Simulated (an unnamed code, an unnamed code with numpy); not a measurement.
# YN: band edges against volume, part 2 of 2

How do the gap and the masses of YN follow its volume? The cell was relaxed beforehand at this level; its volume lies 1.2 % over that of the starting entry.

unnamed code; DFT r2SCAN, scalar-relativistic, plane waves, PAW; PAW set soft_1.

So far, gap on the ground-state mesh (eV): step 2 (tight relaxation) 0.579; step 10 (band edges, V/V0 = 0.96) 0.506; step 12 (band edges, V/V0 = 1.04) 0.640; step 14 (band edges, V/V0 = 0.94) 0.466; step 16 (band edges, V/V0 = 1.06) 0.667.

## Step 18: Band edges, V/V0 = 0.91

input.yaml reads:

```yaml
crystal:
  lattice:
    - [0.0, 2.3720677372, 2.3720677372]
    - [2.3720677372, 0.0, 2.3720677372]
    - [2.3720677372, 2.3720677372, 0.0]
  atoms:
    - { symbol: "Y", position: [0.0, 0.0, 0.0] }
    - { symbol: "N", position: [0.5, 0.5, 0.5] }
kpoints:
  mp_grid: { grid: [10, 10, 10] }
hamiltonian:
  xc: r2scan
  pseudopotentials: { kind: paw, paw: { folder: soft_1 } }
scf:
  occupations: { method: gaussian, width: 0.01 }
  n_extra_bands: 8
output:
  eigenvalues: true
  eigenstates:
    kpoints:
      - [0.0, 0.5, 0.5]
      - [0.0, 0.50302021, 0.50302021]
      - [0.00302021, 0.5, 0.50302021]
      - [0.00302021, 0.50302021, 0.5]
      - [0.002135611, 0.502135611, 0.504271223]
      - [-0.002135611, 0.502135611, 0.5]
      - [0.002135611, 0.504271223, 0.502135611]
      - [-0.002135611, 0.5, 0.502135611]
      [... 98 more points cut here ...]
basis:
  ecutwfc: 600.0
checkpoint:
  read: start.run
  write: ck
  compress: false
  write_wavefunctions: false
  write_every: 100000
```

Command:

```sh
$ dft run input.yaml --threads 4 --pin off --max-ram 9216MiB --backend cpu --events-out ev --progress --plain --runs-dir out
```

The job ended after 1.5 s (4 threads of Intel Xeon Platinum 8488C (Sapphire Rapids), shared host; peak memory 0.41 GiB).

Principal masses from central differences at 0.008 and 0.03 1/Å; none where several bands meet, where no mass tensor could be fitted or where the gap at the point is too small for a parabola. Band extrema:

```tsv
band	point	k1	k2	k3	valleys in the zone	degeneracy	E - E_VBM (eV)	direct gap there (eV)	m1 (m_e)	m2 (m_e)	m3 (m_e)	DOS mass of one valley (m_e)	conductivity mass (m_e)	non-parabolicity (1/eV)
conduction	X	0	0.5	0.5	3	1	0.3985	0.703	0.111	0.111	1.23	0.248	0.16	1.1
valence	Γ	0	0	0	1	3	0	3.692	-	-	-	-	-	-
```

The gap is 0.399 eV, -180 meV against the first member of the series.

## Step 19: Cell, V/V0 = 0.88

The cell differs from the one that the last finished run ended in (a 3.355 → 3.317 Å, b 3.355 → 3.317 Å, c 3.355 → 3.317 Å).

input.yaml, the sections that differ from step 18:

```yaml
crystal:
  lattice:
    - [0.0, 2.3457092473, 2.3457092473]
    - [2.3457092473, 0.0, 2.3457092473]
    - [2.3457092473, 2.3457092473, 0.0]
  atoms:
    - { symbol: "Y", position: [0.0, 0.0, 0.0] }
    - { symbol: "N", position: [0.5, 0.5, 0.5] }
scf:
  occupations: { method: gaussian, width: 0.02 }
output:
  forces: true
  stress: true
  eigenvalues: true
# kpoints, hamiltonian, basis: as in step 18
# checkpoint: removed
```

The job ended after 1.1 s (4 threads; peak memory 0.44 GiB).

The pressure is 28.26 GPa.

The run ends at a pressure of 28.26 GPa.

## Step 20: Band edges, V/V0 = 0.88

input.yaml, the sections that differ from step 19:

```yaml
scf:
  occupations: { method: gaussian, width: 0.01 }
  n_extra_bands: 8
output:
  eigenvalues: true
  eigenstates:
    kpoints:
      - [0.0, 0.5, 0.5]
      - [0.0, 0.50298665, 0.50298665]
      - [0.00298665, 0.5, 0.50298665]
      - [0.00298665, 0.50298665, 0.5]
      - [0.00211188, 0.50211188, 0.504223761]
      - [-0.00211188, 0.50211188, 0.5]
      - [0.00211188, 0.504223761, 0.50211188]
      - [-0.00211188, 0.5, 0.50211188]
      [... 151 more points cut here ...]
checkpoint:
  read: start.run
  write: ck
  compress: false
  write_wavefunctions: false
  write_every: 100000
# crystal, kpoints, hamiltonian, basis: as in step 19
```

The job ended after 1.5 s (4 threads; peak memory 0.42 GiB; 4.9 s of CPU time).

Principal masses from central differences at 0.008 and 0.03 1/Å; none where several bands meet, where no mass tensor could be fitted or where the gap at the point is too small for a parabola. Band extrema:

```tsv
band	point	k1	k2	k3	valleys in the zone	degeneracy	E - E_VBM (eV)	direct gap there (eV)	m1 (m_e)	m2 (m_e)	m3 (m_e)	DOS mass of one valley (m_e)	conductivity mass (m_e)	non-parabolicity (1/eV)
conduction	X	0	0.5	0.5	3	1	0.3231	0.5837	0.0955	0.0955	1.21	0.223	0.138	1.3
valence	Γ	0	0	0	1	3	0	3.736	-	-	-	-	-	-
valence	X	0	-0.5	-0.5	3	2	-0.2605	0.5837	-	-	-	-	-	-
```

The gap is 0.323 eV, -256 meV against the first member of the series.

## Step 21: The series

This step: DFT r2SCAN, scalar-relativistic, plane waves, PAW; PAW set soft_1 (unnamed code with numpy post-processing).

Volume imposed; symmetry fixes shape and sites; hole masses are thermal values and scatter by a few per cent. Series, by row:

```tsv
V/V0	strain of the first free axis	strain of the second free axis	pressure (GPa)	volume (Å³/atom)	gap (eV)	VBM	CBM	electron conductivity mass (m_e)	hole conductivity mass (m_e)
0.88	-	-	28.26	12.91	0.3231	Γ	X	0.138	0.48
0.91	-	-	19.45	13.35	0.3985	Γ	X	0.16	0.492
0.94	-	-	11.93	13.79	0.4657	Γ	X	0.178	0.504
0.96	-	-	7.53	14.08	0.5063	Γ	X	0.189	0.511
0.98	-	-	3.57	14.37	0.5438	Γ	X	0.199	0.519
1	-	-	0	14.67	0.5786	Γ	X	0.208	0.526
1.02	-	-	-3.22	14.96	0.6106	Γ	X	0.217	0.536
1.04	-	-	-6.12	15.25	0.6402	Γ	X	0.225	0.542
1.06	-	-	-8.74	15.55	0.6675	Γ	X	0.232	0.549
```

## Step 22: What came out

| Item | Value |
| --- | --- |
| V/V0 = 0.88 | gap 0.323 eV, electron conductivity mass 0.138 mₑ, pressure 28.3 GPa |
| V/V0 = 0.91 | gap 0.399 eV, electron conductivity mass 0.16 mₑ, pressure 19.4 GPa |
| V/V0 = 0.94 | gap 0.466 eV, electron conductivity mass 0.178 mₑ, pressure 11.9 GPa |
| V/V0 = 0.96 | gap 0.506 eV, electron conductivity mass 0.189 mₑ, pressure 7.5 GPa |
| V/V0 = 0.98 | gap 0.544 eV, electron conductivity mass 0.199 mₑ, pressure 3.6 GPa |
| V/V0 = 1 | gap 0.579 eV, electron conductivity mass 0.208 mₑ, pressure 0.0 GPa |
| V/V0 = 1.02 | gap 0.611 eV, electron conductivity mass 0.217 mₑ, pressure -3.2 GPa |
| V/V0 = 1.04 | gap 0.640 eV, electron conductivity mass 0.225 mₑ, pressure -6.1 GPa |
| V/V0 = 1.06 | gap 0.667 eV, electron conductivity mass 0.232 mₑ, pressure -8.7 GPa |

**Reading.** A parabola through the 5 volumes nearest rest with the conduction minimum at X gives dE_g/dlnV = 1.67 eV at V/V0 = 1, and the pressures give a bulk modulus of 170 GPa there, so the gap moves by -10 meV/GPa. The structure type is kept, and no dislocations or phase changes relieve the strain. Masses in the series are curvatures where the edge is a single band and thermal averages where it is degenerate or crowded, so they are not all alike in kind. Semilocal functionals usually give gaps that are too small, and light masses that are too light along with them. Spin–orbit coupling is left out, which can shift and split bands of the heavier elements. The PAW files were made for PBE, whichever functional acts on the valence electrons.

[Launcher and loader lines and one remark on files are left out of these logs.]

[Logs are printed without paths, hosts, clocks, repeated set-up lines and the standing remarks that a program may print on its own settings, such as how far it seeks lower states.]

[Hosts, paths, dates, database ids (printed as entryN), source tags and the programs' standing remarks are cut or masked in the printed files.]
